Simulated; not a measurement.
**Monolayer BiBrO: surface electronic structure**

Aim: the bands that angle-resolved photoemission would see on monolayer BiBrO, and the vacuum level.

Method: DFT, r2SCAN, plane-wave PAW, default files, scalar-relativistic, in the first sound run; inputs show where later runs differ.

The database entry behind the starting cell differs from later determinations by our own check (0.1 to 0.3 % short, probably kX units), so it need not match the best structure at ambient conditions.

## 1. The starting structure

Symmetry: P4/nmm, No. 129, tetragonal system. The conventional cell has a = 3.916 Å, b = 3.916 Å, c = 8.077 Å, α = 90.00°, β = 90.00°, γ = 90.00°. Nearest to Bi lie 4 O at 2.32 Å and 4 Br at 3.18 Å. Nearest to Br lie 4 Bi at 3.18 Å. Nearest to O lie 4 Bi at 2.32 Å. Farther neighbours and most contacts between anions are not listed.

## 2. The crystal that the slab is cut from

The crystal itself, as given and without relaxation, is the reference for what the surface changes.

Contents of input.yaml:

```yaml
crystal:
  lattice:
    - [3.916, 0.0, 0.0]
    - [0.0, 3.916, 0.0]
    - [0.0, 0.0, 8.077]
  atoms:
    - { symbol: Bi, position: [0.5, 0.0, 0.846] }
    - { symbol: Bi, position: [0.0, 0.5, 0.154] }
    - { symbol: Br, position: [0.5, 0.0, 0.347] }
    - { symbol: Br, position: [0.0, 0.5, 0.653] }
    - { symbol: O, position: [0.5, 0.5, 0.0] }
    - { symbol: O, position: [0.0, 0.0, 0.0] }
kpoints:
  mp_grid: { grid: [8, 8, 4] }
scf:
  occupations: { method: fermi_dirac, width: 0.02 }
  n_extra_bands: 12
hamiltonian:
  xc: r2scan
  pseudopotentials: { kind: paw }
output:
  forces: true
  stress: true
  efg: { contact_densities: true }
  dos:
    projected: true
    de: 0.05
    e_range: [-30, 12]
    nscf_kmesh: { grid: [10, 10, 6] }
```

On the command line:

```console
dft run input.yaml --threads 2 --pin off --max-ram 4096MiB --backend cpu --events-out ev --progress --plain --runs-dir out
```

Numbers of over 12 decimals in the logs are rounded to 6 here.

The program printed:

```text
scf.n_extra_bands = 12 over 28 filled bands (N_el = 56.0): the run solves 40 bands
Bi: output.efg is read without spin–orbit coupling, which moves field gradients at and beside such atoms by some per cent and up to a factor of two; PAW files take it under magnetization.noncollinear and magnetization.spin_orbit
Engine: dft, aarch64-unknown-linux-gnu
Pseudopotentials: kind: paw
Pseudopotential: Bi, paw, valence charge 15, recommended cutoff 500 eV (meta_gga), Bi.paw
Pseudopotential: Br, paw, valence charge 7, recommended cutoff 500 eV (meta_gga), Br.paw
Pseudopotential: O, paw, valence charge 6, recommended cutoff 500 eV (meta_gga), O.paw
Functional definition: r2SCAN
  parameter k0 = 0.174
  parameter k1 = 0.065
  parameter a1 = 4.9479
  exchange = r2scan_x(k0 = k0, k1 = k1, a1 = a1)
  correlation = r2scan_c
Crystal: 6 atoms, lattice volume = 123.861 Å³
Basis set: ecut = 500 eV, 3133 PW (Γ), exchange–correlation on 120×120×240 points (64 copies of the dense FFT grid, shifted against one another)
Bands: 40, of which v1, the nominal top of the filled ones, is band 28 counted from 1 (27 counted from 0)
Symmetry: 16 space group operations
Space group: P4/nmm (ITA 129), of the structure as read, at distance tolerance 5.0e-5 Å
k-points: 45 of 256
Non-local potential: Bi, projectors of the file, l = 0: 2, l = 1: 2, l = 2: 2, l = 3: 2
Non-local potential: Br, projectors of the file, l = 0: 2, l = 1: 2, l = 2: 2
Non-local potential: O, projectors of the file, l = 0: 2, l = 1: 2, l = 2: 1
PAW form: soft (Blöchl's): semilocal exchange-correlation on the pseudo side does not see the compensation charge
PAW frozen core: Bi, regenerated for the run's functional (the file was generated under x = pbe(κ = 0.804, μ = 0.219515), c = pbe(β = 0.066725))
PAW frozen core: Br, regenerated for the run's functional (the file was generated under x = pbe(κ = 0.804, μ = 0.219515), c = pbe(β = 0.066725))
PAW frozen core: O, regenerated for the run's functional (the file was generated under x = pbe(κ = 0.804, μ = 0.219515), c = pbe(β = 0.066725))
PAW one-centre angular grid: Bi, 590 points (default); XC on 160 Gauss nodes
PAW one-centre angular grid: Br, 302 points (default); XC on 160 Gauss nodes
PAW one-centre angular grid: O, 302 points (default); XC on 160 Gauss nodes
Initial density: superposition of atomic densities (neutral atoms: chi_scale 0, normalization atom), corrected by the library's trained network
Initial wavefunctions: pseudopotential atomic-orbital guess
Functional: x = r2scan, c = r2scan; τ floored in thin density (d = 2e-4 eV/Å³)
SCF iter   1: F=—  HF=-31547.143782 eV  |F-HF|=—  |Δ(HF+E_count)|=         —  Δρ=6.39e-3  dr2=6.28e-2  dr2_τ=1.22e-1  ethr=1.77e-3  ⟨swp⟩=7.5  Hψ=8790  notcnv=0  defer=52
preconditioner: auto → Resta (q_TF=auto, 2.390 Å⁻¹)  ε∞=2.5  [insulator: Δε(μ)=2.600 eV  Ē_g=20.082 eV  σ=0.020 eV  W_gap=1.00  n_scr=30 (ndim 8)  ℏωp=25.0 eV  f_vac=0.001  D(μ)=0.00/eV (n_scr^D=0)  ε∞_Penn≈2.5]
SCF iter   2: F=—  HF=-31547.212028 eV  |F-HF|=—  |Δ(HF+E_count)|=   6.82e-2  Δρ=3.45e-3  dr2=8.83e-3  dr2_τ=1.37e-3  ethr=1.12e-4  ⟨swp⟩=2.1  Hψ=3241  notcnv=0  defer=273
SCF iter   3: F=—  HF=-31547.212868 eV  |F-HF|=—  |Δ(HF+E_count)|=   8.39e-4  Δρ=1.09e-3  dr2=1.34e-3  dr2_τ=1.34e-4  ethr=1.58e-5  ⟨swp⟩=2.7  Hψ=2476  notcnv=0  defer=273
SCF iter   4: F=—  HF=-31547.213006 eV  |F-HF|=—  |Δ(HF+E_count)|=   1.39e-4  Δρ=5.39e-4  dr2=4.38e-4  dr2_τ=3.74e-5  ethr=2.39e-6  ⟨swp⟩=2.0  Hψ=2550  notcnv=0  defer=273
SCF iter   5: F=—  HF=-31547.212946 eV  |F-HF|=—  |Δ(HF+E_count)|=   6.06e-5  Δρ=1.09e-4  dr2=6.53e-6  dr2_τ=8.28e-7  ethr=7.83e-7  ⟨swp⟩=2.3  Hψ=2058  notcnv=0  defer=273
SCF iter   6: F=—  HF=-31547.212973 eV  |F-HF|=—  |Δ(HF+E_count)|=   2.73e-5  Δρ=3.79e-5  dr2=1.50e-6  dr2_τ=1.29e-7  ethr=1.17e-8  ⟨swp⟩=3.0  Hψ=2917  notcnv=0  defer=273
SCF iter   7: F=-31547.212973 eV  HF=-31547.212973 eV  |F-HF|=8.73e-9  |Δ(HF+E_count)|=   4.50e-8  Δρ=3.88e-6  dr2=1.41e-8  dr2_τ=1.49e-9  ethr=1.79e-10  ⟨swp⟩=11.0  Hψ=10834  notcnv=0
SCF 1 converged in 7 iterations: F = -31547.212973 eV  dr2 = 1.41e-8
  greatest PAW one-centre occupation: 0.990 electrons in one spin orbital (limit 2), on the Bi atom at site 1 (counted from 0), in its partial waves of l = 2
NSCF: frozen V_eff on 84 k-points
SCF converged after 7 iterations
Free energy (F): -31547.212973 eV
Harris-Foulkes:  -31547.212973 eV  (|F-HF|=8.73e-9)
Internal energy: -31547.212973 eV  (E = F + TS)
E sigma→0 (E₀):  -31547.212973 eV
Fermi energy:    8.637785 eV
--- Per-component energies (eV) ---
  E_band       = -263.865657
  E_kinetic    = 1221.961818
  E_local      = -5445.288211  (includes V_loc(G=0)·N_el)
  E_nonlocal   = 1366.867735
  E_hartree    = 1995.064580
  E_xc         = -933.541652
  E_vxc        = -756.210912  (∫ρ·V_xc dr)
  E_paw        = -26237.219356  (= ΣΔE_a)
  E_vpaw       = -686.917677  (= ΣTr[D̂ρ^β])
  E_aug_tail   = 0.001290  (compensation charges beyond the density's cutoff)
  E_vtau       = 45.588592  (kinetic-family band-sum trace: ∫τ·v_τ [+ j·A + Jᵃ·Aᵃ] dr)
  E_ewald      = -3516.430001
  E_core_change = 1.370825  (= ΣΔE_core)
  E_smearing   = -0.000000  (= −TS)
  E_closure    = 0.000000  (closes the sum)
  Σ components = -31547.212973   (vs F -31547.212973, Δ=0.00e0)
--- Forces (eV/Å), atoms counted from 1 ---
  atom   1  Bi    -0.00000000     0.00000000    -0.05637577
  atom   2  Bi     0.00000000     0.00000000     0.05637577
  atom   3  Br     0.00000000     0.00000000    -0.09044270
  atom   4  Br    -0.00000000     0.00000000     0.09044270
  atom   5  O     -0.00000000     0.00000000     0.00000000
  atom   6  O      0.00000000     0.00000000    -0.00000000
  max |Σ_I F_I| component: 1.39e-17 eV/Å
--- Stress (GPa, compression-positive) ---
        1.487720       0.000000      -0.000000
        0.000000       1.487720      -0.000000
       -0.000000      -0.000000       1.421827
  P = ⅓ Tr σ = 1.4658 GPa (14.658 kbar)
--- PAW observables at the nuclei: V_zz in 10²¹ V/m², potentials from the cell's mean, atoms counted from 1 ---
  atom   1  Bi V_zz =    -9.647624   η = 0.0000   by run symmetry: allowed
            electrostatic potential = -17828.779490 V   contact ρ = 17899289.873933 e/Å³
  atom   2  Bi V_zz =    -9.647624   η = 0.0000   by run symmetry: allowed
            electrostatic potential = -17828.779490 V   contact ρ = 17899289.873933 e/Å³
  atom   3  Br V_zz =    -4.748729   η = 0.0000   by run symmetry: allowed
            electrostatic potential = -4912.368804 V   contact ρ = 293001.488707 e/Å³
  atom   4  Br V_zz =    -4.748729   η = 0.0000   by run symmetry: allowed
            electrostatic potential = -4912.368804 V   contact ρ = 293001.488707 e/Å³
  atom   5  O  V_zz =    -0.608545   η = 0.0000   by run symmetry: allowed
            electrostatic potential = -625.698452 V   contact ρ = 2153.981665 e/Å³
  atom   6  O  V_zz =    -0.608545   η = 0.0000   by run symmetry: allowed
            electrostatic potential = -625.698452 V   contact ρ = 2153.981665 e/Å³
--- Band table (eV; the first three rows and the last of 45) ---
  k-point 0: bands = [... 24 lower, 6.2008, 6.4869, 6.4869, 6.6556, 10.1290, 11.0143, 12.7461, 12.7461, ... 8 higher]
  k-point 1: bands = [... 24 lower, 6.2287, 6.6629, 6.6629, 6.9024, 9.9951, 10.6925, 12.6608, 12.6608, ... 8 higher]
  k-point 2: bands = [... 24 lower, 6.3157, 6.7819, 6.7819, 7.1377, 9.8975, 10.3353, 12.5789, 12.5789, ... 8 higher]
  k-point 44: bands = [... 24 lower, 6.1309, 6.1309, 6.1697, 6.1697, 11.7855, 11.7855, 13.1570, 13.1570, ... 8 higher]
```

The job ended after 27 s (2 threads of Arm Neoverse V2, shared host; peak memory 0.76 GiB).

This step gave:

* free energy: -31547.2130 eV
* Fermi energy: 8.638 eV
* symmetry operations: 16
* pressure: 1.466 GPa
* gap on the k-mesh: 2.553 eV
* zero of energy: valence-band maximum
* share of occupied states in no projected shell: 0.0039 of the occupied states in the window

The DOS has structure finer than the step of the table below, so its rows give means over 1 eV, whole bins alone (the curve runs from -24.6 to 10.9 eV). Peaks (eV: height): total -22.8: 133; Br 4p -1.3: 5.64, -0.8: 7.89; O 2p -5.0: 2.89, -3.3: 2.99, -2.5: 2.45, -1.3: 4.31; Bi 6s -9.9: 4.13, -0.2: 0.606; Bi 6p -5.0: 1.23, -3.3: 1.48, 4.8: 2.83, 5.3: 5.12.

Table of DOS by E, zero at the valence-band maximum; means over each step; 7 of 8 lines; values in states/eV/cell:

```tsv
E (eV)	total	Br 4p	O 2p	Bi 6s	Bi 6p	O 2s	Br 4s
-24	0	0	0	0	0	0	0
-23	20.0	0.00442	0.0368	0.00413	0.0193	0.171	0.00238
-22	0	0	0	0	0	0	0
-21	0	0	0	0	0	0	0
-20	0.218	7.8e-4	4.3e-4	0.0336	0.0272	0.152	9.1e-4
-19	1.25	0.00288	0.00696	0.114	0.174	0.901	0.00154
-18	2.25	0.00110	0.00719	0.0421	0.230	1.84	1.1e-4
-17	0.285	1.5e-5	2.5e-4	3.2e-4	0.00610	0.261	0
-16	0	0	0	0	0	0	0
-15	0	0	0	0	0	0	0
-14	3.75	0.0161	0.0102	0.0655	0.224	0.0207	3.40
-13	0.254	4.7e-4	3.0e-4	4.0e-4	0.00558	6.8e-4	0.246
-12	0	0	0	0	0	0	0
-11	0	0	0	0	0	0	0
-10	2.57	0.0636	0.490	1.89	0.00573	0.0525	0.0632
-9	0.885	0.0359	0.115	0.642	0.00474	0.0737	0.0112
-8	0.522	0.0248	0.0279	0.377	0.00577	0.0617	0.0234
-7	0.0229	0.00111	2.2e-4	0.0166	3.1e-4	0.00303	0.00151
-6	0	0	0	0	0	0	0
-5	2.64	0.270	1.57	0.0120	0.713	0.0135	0.0413
-4	2.24	0.344	1.28	0.0248	0.535	0.0281	0.00933
-3	4.23	1.12	2.08	0.0711	0.859	0.0329	0.0273
-2	4.49	1.88	2.06	0.0961	0.380	0.0231	0.0116
-1	7.92	5.44	1.92	0.243	0.210	0.00741	0.00940
0	2.48	1.73	0.447	0.230	0.0351	0.00260	0.00427
1	0	0	0	0	0	0	0
2	0	0	0	0	0	0	0
3	0.216	0.00980	0.0103	0.00153	0.159	0.0220	0.00575
4	2.33	0.234	0.158	0.0157	1.58	0.189	0.0380
5	4.14	0.306	0.550	0.0522	2.85	0.0820	0.0587
6	4.18	0.323	0.724	0.0423	2.73	0.0257	0.0277
7	1.13	0.101	0.214	0.00422	0.712	0.00181	0.00577
8	0.174	3.3e-4	0.00204	1.1e-5	0.00475	3.2e-5	3.9e-5
9	1.47	0.00661	0.0213	0.00157	0.0375	0.00135	0.00107
10	4.13	0.0194	0.0359	0.00306	0.0979	0.00406	0.00201
```

Maxima picked by a test of local sharpness, so broad peaks and shoulders can be missing; peaks within 0.45 eV of a curve's cut are left out. Valence peaks, by row:

```tsv
photon energy (eV)	binding energy (eV)	height (% of the maximum within 13 eV)	main shell	its share (%)
21.2	9.903	7.846	O 2p	56.26
21.2	4.803	29.54	O 2p	71.16
21.2	3.253	44.07	O 2p	57.81
21.2	2.453	48.35	O 2p	55.27
21.2	1.253	95.09	Br 4p	60.75
21.2	0.7533	100	Br 4p	81.59
150	22.85	96.04	Bi 5d	96.14
150	18.15	37.55	O 2s	84.78
150	13.7	22.67	Br 4s	83.63
150	9.903	16.13	O 2p	51.9
150	4.853	45.69	O 2p	87.37
150	3.253	59.97	O 2p	80.52
150	2.453	63.52	O 2p	79.75
150	1.253	100	O 2p	67.4
150	0.8033	77.33	Br 4p	55.08
1487	22.85	474.4	Bi 5d	99.62
1487	13.7	44.04	Br 4s	82.38
1487	9.903	18.74	Bi 6s	63.61
1487	4.803	14.94	Br 4p	32.53
1487	3.253	26.85	Br 4p	56.42
1487	0.7533	100	Br 4p	92.54
5415	22.85	633.7	Bi 5d	99.74
5415	13.7	77.34	Br 4s	85.42
5415	9.903	40.73	Bi 6s	78.72
5415	4.803	21.51	Bi 6p	52.49
5415	3.253	34.27	Br 4p	41.45
5415	2.453	34.51	Br 4p	55.1
5415	0.7533	100	Br 4p	86.77
9252	22.85	620.6	Bi 5d	99.7
9252	13.7	101.4	Br 4s	87.39
9252	9.903	62.62	Bi 6s	84.55
9252	4.853	27.35	Bi 6p	60.56
9252	3.253	41.16	Bi 6p	48.86
9252	2.503	39.08	Br 4p	44.42
9252	0.7533	100	Br 4p	80.65
```

Recipe: projected DOS times atomic cross section and asymmetry factor (unpolarised light, 45° from the beam), occupied states only, Fermi edge at 300 K, a Lorentzian width of 0.1 eV growing by 0.08 eV per eV of binding energy, and a resolution of 0.1 eV. Curves are cut 10 eV under the photon energy, above any shell that the free atom's threshold puts out of reach, or at the lower edge of the window: 11.2 eV at 21.2 eV, 24.6 eV at 150 eV, 24.6 eV at 1486.7 eV, 24.6 eV at 5414.7 eV and 24.6 eV at 9251.7 eV. Matrix elements of the solid and inelastic losses aren't modelled, nor non-dipole terms, which matter above 3 keV.

How the area divides among the shells (%):

```tsv
shell	21.2 eV	150 eV	1486.7 eV	5414.7 eV	9251.7 eV
Bi 6s	2.5	1.5	2.0	4.0	6.4
Bi 6p	5.3	1.1	1.2	2.3	3.3
Bi 5d	0.0	34.9	79.3	79.6	75.4
Br 4s	0.0	5.2	4.4	6.0	7.8
Br 4p	48.4	9.8	9.3	6.6	5.9
O 2s	0.0	15.6	3.1	1.4	1.2
O 2p	43.8	31.9	0.7	0.1	0.1
```

Cross sections used, in Mb an electron:

```tsv
shell	21.2 eV	150 eV	1486.7 eV	5414.7 eV	9251.7 eV
Bi 6s	0.44	0.011	5.5e-4	6.3e-5	2.3e-5
Bi 6p	1.4	0.0081	3.6e-4	3.9e-5	1.3e-5
Bi 5d	-	0.062	0.0041	2.3e-4	4.9e-5
Br 4s	-	0.046	0.0013	9.5e-5	2.9e-5
Br 4p	3.2	0.026	8.7e-4	3.2e-5	6.5e-6
O 2s	-	0.15	9.4e-4	2.4e-5	4.8e-6
O 2p	2.7	0.098	6.3e-5	4.6e-7	5.3e-8
```

## 3. Relaxing the atoms

System of this step: BiBrO. The cell holds 6 atoms: 2 Br, 2 Bi and 2 O. Cell: a = 3.916 Å, b = 3.916 Å, c = 20.605 Å, α = 90.0°, β = 90.0°, γ = 90.0°. It derives from BiBrO. How the cell was made: sheets cut from a layered crystal; 1 sheet. Regions: L1, 1 atom (1 Br); L2, 1 atom (1 Bi); L3, 2 atoms (2 O); in, 1 atom (1 Bi); rest, 1 atom (1 Br). Vacuum lies along c.

Levels and vacuum steps follow bond lengths, so the atoms are relaxed first. A dispersion term is on.

Contents of input.yaml:

```yaml
crystal:
  lattice:
    - [3.916, 0.0, 0.0]
    - [0.0, 3.916, 0.0]
    - [0.0, 0.0, 20.605438]
  atoms:
    - { symbol: Br, position: [0.5, 0.0, 0.636018414] }
    - { symbol: Bi, position: [0.0, 0.5, 0.560365521] }
    - { symbol: O, position: [0.5, 0.5, 0.5] }
    - { symbol: O, position: [0.0, 0.0, 0.5] }
    - { symbol: Bi, position: [0.5, 0.0, 0.439634479] }
    - { symbol: Br, position: [0.0, 0.5, 0.363981586] }
kpoints:
  mp_grid: { grid: [6, 6, 1] }
scf:
  occupations: { method: fermi_dirac, width: 0.02 }
  n_extra_bands: 8
hamiltonian:
  xc: r2scan
  pseudopotentials: { kind: paw }
  dispersion: d3bj
output:
  forces: true
  write_potential: true
  volumetric_format: []
relax:
  f_tol: 0.03
  max_steps: 45
```

The program printed:

```text
Warning: the engine holds no damping parameters fitted to this dispersion correction and functional, so the run takes those fitted to r2scan beside the three-body term, which d3bj leaves out (hamiltonian.dispersion, under Limitations)
[...]
Crystal: 6 atoms, lattice volume = 315.986 Å³
Basis set: ecut = 500 eV, 7979 PW (Γ), exchange–correlation on 120×120×640 points (64 copies of the dense FFT grid, shifted against one another)
Bands: 36, of which v1, the nominal top of the filled ones, is band 28 counted from 1 (27 counted from 0)
Symmetry: 16 space group operations
[...]
k-points: 10 of 36
[...]
SCF iter   1: F=—  HF=-31547.691288 eV  |F-HF|=—  |Δ(HF+E_count)|=         —  Δρ=4.12e-3  dr2=6.25e-2  dr2_τ=1.25e-1  ethr=1.77e-3  ⟨swp⟩=11.0  Hψ=1989  notcnv=0  defer=1
[...]
SCF iter   6: F=-31547.768828 eV  HF=-31547.768832 eV  |F-HF|=4.65e-6  |Δ(HF+E_count)|=   6.78e-7  Δρ=5.02e-5  dr2=7.79e-6  dr2_τ=5.81e-7  ethr=4.02e-8  ⟨swp⟩=15.3  Hψ=4030  notcnv=0
SCF 1 converged in 6 iterations: F = -31547.768828 eV  dr2 = 7.79e-6
[...]
relax step   1: F+E_penalty+E_count = -31547.76882761 eV  Δ(F+E_penalty+E_count) = +0.000e0 eV  max|allowed force component| = 1.119e-1 eV/Å  Δτ_max = 0.0000 Å  (6 SCF iters, dr2 threshold 2.25e-5 eV, accepted)
[...]
iter 1 solved again at ethr=2.18e-5 eV; its pass at ethr=3.10e-3 eV (dr2=1.22e-2 eV) is discarded
[...]
SCF iter   7: F=-31547.770730 eV  HF=-31547.770730 eV  |F-HF|=5.61e-9  |Δ(HF+E_count)|=   1.73e-7  Δρ=1.63e-6  dr2=6.83e-9  dr2_τ=4.59e-10  ethr=1.79e-10  ⟨swp⟩=11.0  Hψ=2932  notcnv=0
SCF 2 converged in 7 iterations: F = -31547.770730 eV  dr2 = 6.83e-9
relax step   2: F+E_penalty+E_count = -31547.77073034 eV  Δ(F+E_penalty+E_count) = -1.903e-3 eV  max|allowed force component| = 7.818e-2 eV/Å  Δτ_max = 0.0572 Å  (7 SCF iters, accepted)
SCF iter   1: F=—  HF=-31547.766769 eV  |F-HF|=—  |Δ(HF+E_count)|=         —  Δρ=3.85e-4  dr2=2.02e-3  dr2_τ=7.83e-3  ethr=3.50e-5  ⟨swp⟩=4.0  Hψ=818  notcnv=0  defer=24
[...]
SCF iter   6: F=-31547.772510 eV  HF=-31547.772510 eV  |F-HF|=1.91e-8  |Δ(HF+E_count)|=   4.22e-7  Δρ=2.80e-6  dr2=1.55e-8  dr2_τ=1.46e-9  ethr=1.79e-10  ⟨swp⟩=11.1  Hψ=2948  notcnv=0
SCF 3 converged in 6 iterations: F = -31547.772510 eV  dr2 = 1.55e-8
relax step   3: F+E_penalty+E_count = -31547.77250997 eV  Δ(F+E_penalty+E_count) = -1.780e-3 eV  max|allowed force component| = 8.251e-3 eV/Å  Δτ_max = 0.0229 Å  (6 SCF iters, accepted)
NSCF: frozen V_eff on 10 k-points
the band table was solved once a step of the walk had ended and its energy, with any forces and stress, was formed, with the checks that follow a solve (2252 applications of the Hamiltonian). They found nothing against the state; the energy, forces and stress were not computed again (output.eigenvalues in the input reference)
[...]
SCF iter   2: F=-31547.772510 eV  HF=-31547.772510 eV  |F-HF|=6.95e-9  |Δ(HF+E_count)|=   1.50e-8  Δρ=1.48e-6  dr2=4.71e-9  dr2_τ=3.01e-10  ethr=2.77e-11  ⟨swp⟩=9.1  Hψ=2400  notcnv=0
SCF 4 converged in 2 iterations: F = -31547.772510 eV  dr2 = 4.71e-9
[...]
WARN: The output density's exchange-correlation potential varies sharply where the density is thin. Do not read a vacuum level from v_tot or v_xc, or from such a field of the output density. On a cell that repeats whose density bears no net charge and no dipole along the vacuum's axis use v_es (v_loc + v_h of the components); under efield.dipole_correction with no amplitude use v_es + v_field, which holds any externa [...]
SCF converged after 2 iterations
Free energy (F): -31547.772510 eV
[...]
Internal energy: -31547.772510 eV  (E = F + TS)
E sigma→0 (E₀):  -31547.772510 eV
Fermi energy:    -0.387627 eV
[...]
--- Forces (eV/Å), atoms counted from 1 ---
  atom   1  Br    -0.00000000     0.00000000    -0.00020045
  atom   2  Bi    -0.00000000     0.00000000    -0.00824202
  atom   3  O      0.00000000     0.00000000     0.00000000
  atom   4  O     -0.00000000     0.00000000    -0.00000000
  atom   5  Bi     0.00000000     0.00000000     0.00824202
  atom   6  Br     0.00000000     0.00000000     0.00020045
  max |Σ_I F_I| component: 4.04e-28 eV/Å
--- Band table (eV; the first three rows and the last of 10) ---
  k-point 0: bands = [... 24 lower, -2.5859, -2.4989, -2.3388, -2.3388, 1.0279, 1.5423, 3.6884, 3.6884, ... 4 higher]
  k-point 1: bands = [... 24 lower, -2.4962, -2.2773, -2.1287, -2.1255, 1.9144, 2.2535, 3.3508, 3.6437, ... 4 higher]
  k-point 2: bands = [... 24 lower, -2.2722, -2.1499, -1.9905, -1.8339, 3.1474, 3.3341, 3.4052, 3.5807, ... 4 higher]
  k-point 9: bands = [... 24 lower, -2.7650, -2.7650, -2.4621, -2.4621, 2.4349, 2.4349, 4.0031, 4.0031, ... 4 higher]
--- Relaxed structure (3 steps of the walk, 3 accepted, 0 SCFs on fresh bases) ---
  F+E_penalty+E_count = -31547.77250997 eV   max|allowed force component| = 8.251e-3 eV/Å
  atoms:
    - { symbol: Br, position: [0.500000, 0, 0.637682] }
    - { symbol: Bi, position: [0, 0.500000, 0.560536] }
    - { symbol: O, position: [0.500000, 0.500000, 0.5] }
    - { symbol: O, position: [0, 0, 0.5] }
    - { symbol: Bi, position: [0.500000, 0, 0.439464] }
    - { symbol: Br, position: [0, 0.500000, 0.362318] }
```

Wall time 26 s (2 threads); peak memory 1.2 GiB.

Relaxation path:

```tsv
step	energy less that of the first step (eV)	largest force component (eV/Å)
1	0.0000	0.1119
2	-0.0019	0.0782
3	-0.0037	0.0083
```

The run keeps the 16 symmetry operations that it works with, so distortions that break them were not tested.

The atoms that moved most (Å):

```tsv
atom	dx	dy	dz	length
Br6	0.000	0.000	-0.034	0.034
Br1	0.000	0.000	0.034	0.034
```

Final coordinates:

```xyz
6
Lattice="3.9160 0.0000 0.0000 0.0000 3.9160 0.0000 0.0000 0.0000 20.6054" Properties=species:S:1:pos:R:3
Br    1.9580    0.0000   13.1397
Bi    0.0000    1.9580   11.5501
O     1.9580    1.9580   10.3027
O     0.0000    0.0000   10.3027
Bi    1.9580    0.0000    9.0553
Br    0.0000    1.9580    7.4657
```

This step gave:

```
free energy                                                         : -31547.7725 eV
Fermi energy                                                        : -0.3876 eV
gap on the k-mesh                                                   : 2.862 eV
ionisation potential, upper face                                    : 7.602 eV
upper vacuum level less the lowest empty level (Kohn–Sham affinity) : 4.740 eV
ionisation potential, lower face                                    : 7.602 eV
```

The relaxation ends 0.6 meV an atom lower, with a largest force component of 0.0083 eV/Å.

[end of part 1 of 4]

[Logs are printed without paths, hosts, clocks, repeated set-up lines and the standing remarks that a program may print on its own settings, such as how far it seeks lower states.]

[Hosts, paths, dates, database ids (printed as entryN), source tags and the programs' standing remarks are cut or masked in the printed files.]

[Maps of the electrostatic potential energy from the program leave out the sawtooth potential of an applied field or a dipole correction, so their vacuum need not be flat; work functions include it.]
